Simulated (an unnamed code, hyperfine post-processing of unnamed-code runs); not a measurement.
# Hyperfine shifts in MnGa2S4 from spin-polarised DFT, part 2 of 2

How far does Mn shift the 71Ga and 33S resonances of MnGa2S4 at 298 K?

DFT, PBEsol+U, plane-wave PAW, default files, collinear spin, scalar-relativistic.

So far. Step 2 (The ferromagnetic state): Spin density in the ab plane at fractional z = 0.500, with atoms of Ga and Mn within 0.2 Å of it.

### 3. Spin flips (continued)

The parallel state has -29796.7428 eV at zero smearing. Each flip reverses one ion with all its periodic images. It gives an energy and, by half the change of the contact field, the share of that set of ions in each shift at 298 K (ppm; atoms of one site can get unlike shares):

```csv
atom reversed,energy (eV),change (meV),Ga(1),Ga(2),S
Mn5,-29796.7497,-7.0,10900 / 30800,20900 / 22300,"2190 to 9910, 8 values"
```

In mean-field theory Θ = ΔE (S + 1) / (6 S k_B): Θ = -19 K. Couplings between an ion and its own images are missing, and in this cell images lie no farther than 1.2 times the shortest distance between magnetic ions, so couplings that may matter are lost and this Θ is not relied on. Θ = 0 is used for the shifts.

### 4. The ladder of functionals

Spin transfer to the ligands hangs on how far the functional delocalises the open shell, so other levels show how much the fields depend on it.

Contact fields (T) with all moments parallel; times on 4 threads of Arm Neoverse V1, shared host. PBE0 ran on a 2×3×3 mesh, against 2×4×4 for the first row. Each level takes the cutoff that its files ask for.

```csv
level,moment (μB),time,Ga(1),Ga(2),S
PBEsol +U Mn 3.9 eV,10.00,37 s,7.92,8.21,2.30
r2SCAN,10.00,80 s,9.54,10.5,3.91
PBEsol,10.00,29 s,11.3,12.3,3.54
PBE0,10.00,5.9 min,7.33,7.88,2.80
```

### 5. From fields to shifts

The shift is δ = B · g μB (S + 1) / (3 k_B (T − Θ)) with g = 2; at 298 K and Θ = 0 K one tesla gives 5260 ppm. The anisotropy is a sum over point dipoles on the Mn ions, scaled alike; on atoms bound to Mn, spin in their own p shell adds an anisotropy that this leaves out.

```csv
site,nucleus,δ_iso (ppm),with the calculated Θ,reduced anisotropy (ppm),asymmetry
Ga(1),71Ga,41700,39200,579,0.00
Ga(2),71Ga,43200,40600,-1010,0.00
S,33S,12100,11400,3150,0.08
```

The reduced anisotropy is δ_zz − δ_iso, with zz the principal value farthest from δ_iso. The Weiss constant adds its own doubt: exchange couplings from semilocal functionals with a U can miss even their sign, and a Θ lower by 100 K would lower every shift by 25 %.

71Ga MAS at 4.7 T (61.2 MHz), 40 kHz, 298 K; contact and dipolar shift alone, no orbital or quadrupolar part; lines under 1.5 % of the strongest are left out. NMR lines, with heights relative to the strongest:

```csv
position (ppm),label,intensity
41004.0,Ga(1) -1,6.1
41657.6,Ga(1) centre,100
41895.9,Ga(2) -2,4.0
42311.2,Ga(1) +1,4.7
42549.5,Ga(2) -1,11
43203.2,Ga(2) centre,79
43856.8,Ga(2) +1,17
```

### 6. A run that failed

One trial run was spoilt on purpose (a keyword that the input doesn't take in that place).

Contents of input.yaml:

```yaml
crystal:
  lattice:
    - [10.90541098, 0.0, 0.0]
    - [0.0, 5.45270549, 0.0]
    - [-2.72635275, -2.72635275, 5.14362789]
  atoms:
    - { symbol: Ga, position: [0.2499999976, 0.4999999971, -8.6e-09] }
    - { symbol: Ga, position: [0.7499999976, 0.4999999971, -8.6e-09] }
    - { symbol: Ga, position: [0.1250000009, 0.7500000002, 0.5000000032] }
    - { symbol: Ga, position: [0.6250000009, 0.7500000002, 0.5000000032] }
    - { symbol: Mn, position: [0.375000002, 0.2500000005, 0.5000000072], spin: 5.0 }
    - { symbol: Mn, position: [0.875000002, 0.2500000005, 0.5000000072], spin: 5.0 }
    - { symbol: S, position: [0.1761273541, 0.8567007355, 0.2333886906] }
    - { symbol: S, position: [0.6761273541, 0.8567007355, 0.2333886906] }
    - { symbol: S, position: [0.3116560305, 0.6477452931, 0.7666113112] }
    - { symbol: S, position: [0.8116560305, 0.6477452931, 0.7666113112] }
    - { symbol: S, position: [0.0716496261, 0.1188660184, 0.7666113116] }
    - { symbol: S, position: [0.5716496261, 0.1188660184, 0.7666113116] }
    - { symbol: S, position: [0.4405669888, 0.3766879552, 0.2333886848] }
    - { symbol: S, position: [0.9405669888, 0.3766879552, 0.2333886848] }
magnetization:
  spin_polarized: true
kpoints:
  mp_grid: { grid: [2, 4, 4] }
scf:
  lower_state_search: "off"
  occupations: { method: fermi_dirac, width: 0.02 }
  max_iter: 60
hamiltonian:
  xc: pbesol
  hubbard: [{ species: Mn, l: d, u_eff: 3.9 }]
output:
  efg:
    contact_densities: true
    quadrupole_moments_barn: { Ga: 0.107, Mn: 0.33, S: -0.0694 }
  forces: true
ecutwfc: 400
```

On the command line:

```sh
$ dft run input.yaml --threads 4 --pin off --max-ram 8192MiB --backend cpu --events-out ev --progress --plain --runs-dir out
```

The program printed:

```text
Error: YAML parse error: error: line 37 column 1: unknown field `ecutwfc`, expected one of crystal, accuracy, basis, kpoints, hamiltonian, magnetization, projection, total_charge, correlation, batch, efield, external_charges, scf, relax, neb, saddle, md, ramp, phonons, dielectric, real_time, elastic, magnetic_configurations, gw, evaluate, workflow, output, checkpoint, execution
  --> <input>:37:1
   |
35 |     quadrupole_moments_barn: { Ga: 0.107, Mn: 0.33, S: -0.0694 }
36 |   forces: true
37 | ecutwfc: 400
   | ^ unknown field `ecutwfc`, expected one of crystal, accuracy, basis, kpoints, hamiltonian, magnetization, projection, total_charge, correlation, batch, efield, external_charges, scf, relax, neb, saddle, md, ramp, phonons, dielectric, real_time, elastic, magnetic_configurations, gw, evaluate, workflow, output, checkpoint, execution
38 | checkpoint: { write: ck, compress: false, write_wavefunctions: fa…
   |
```

The job ended after 0.02 s (4 threads of Arm Neoverse V1, shared host; peak memory 0.023 GiB).

The program refused it. It gives no fields.

### 7. What came out

- spin of Mn: 2.50
- Weiss constant, mean field (rough, not used): -19 K
- 71Ga contact shift at 298 K, Θ = 0 K: 41700, 43200 ppm
- 33S contact shift at 298 K, Θ = 0 K: 12100 ppm

At 298 K the Mn moments shift 71Ga on Ga(1) by 41700 ppm, 71Ga on Ga(2) by 43200 ppm and 33S on S by 12100 ppm, scaled with a pure Curie law. No measured Weiss constant is at hand, and the one from single flips is too rough to scale with, so the shifts are given for a pure Curie law; each 30 K of Θ would move them by about 10 %. The flip reverses only 2 of the 4 nearest couplings; if all are alike and farther ones are small, Θ would be near -38 K, and at 298 K every shift would be 0.89 times the value at Θ = 0. The calculated Θ of -19 K would multiply them by 0.94. Over the levels shown that keep the moment, the field at Ga(1) runs from 7.33 T (PBE0) to 11.3 T (PBEsol). 1 further run of this session (trial settings, or flips that did not finish) is not shown. All this holds only well above the ordering temperature and the strongest exchange, neither of which is computed. The orbital (chemical) shift and the pseudocontact shift from g anisotropy are not included. For anions bound to the magnetic ion the point-dipole anisotropy lacks the spin in their own p orbitals, and their lines are broad and relax fast. The dipole sum is for a spherical crystallite; bulk susceptibility, which broadens real lines, and quadrupolar couplings are left out.

[Logs are printed without paths, hosts, clocks, repeated set-up lines and the standing remarks that a program may print on its own settings, such as how far it seeks lower states.]

[Hosts, paths, dates, database ids (printed as entryN), source tags and the programs' standing remarks are cut or masked in the printed files.]
